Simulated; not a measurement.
Rows from a G0W0 calculation on SnS2 (layers cut from the bulk crystal) (G0W0 on PBE, plane waves, PAW; PAW set soft_1; 6×6×1 mesh, 403 empty bands, screening to 65 eV, PAW set soft_1 files), in eV. Spin-orbit coupling is left out.

| row | Σx | Σc | Vxc | Z |
| --- | --- | --- | --- | --- |
| A | -11.75 | -3.19 | -15.85 | 0.75 |
| B | -18.21 | 1.87 | -15.84 | 0.73 |
| C | -7.81 | -3.73 | -12.26 | 0.78 |
| D | -18.14 | 1.99 | -15.61 | 0.73 |
| E | -7.54 | -3.76 | -12.01 | 0.77 |
| F | -10.56 | -2.84 | -14.18 | 0.77 |

**Question.** Which rows are filled states and which are empty ones, and how can one tell?

Filled: B and D. Empty: A, C, E and F. The sign of Σc tells: for a filled state bare exchange, which holds its interaction with itself, lies below Vxc (Σx − Vxc is -2.4 eV or lower here) and screening gives part back as a positive Σc. For an empty state Σx lies above Vxc (+3.6 eV or more) and the Coulomb hole leaves Σc negative.

Measured cost: 1.7 min on 4 threads of Arm Neoverse V1, shared host (G0W0, PBE, SnS2, 3 atoms, k-mesh 6×6×1, cutoff 420 eV, 403 empty bands, screening cutoff 65 eV, contour deformation).

[Runs of the session that timed out or met a known fault of the program may be left out.]

[Cells called generated may have been cut or substituted from an entry of the Crystallography Open Database or the Materials Project.]

[Hosts, paths, dates, database ids (printed as entryN), source tags and the programs' standing remarks are cut or masked in the printed files.]
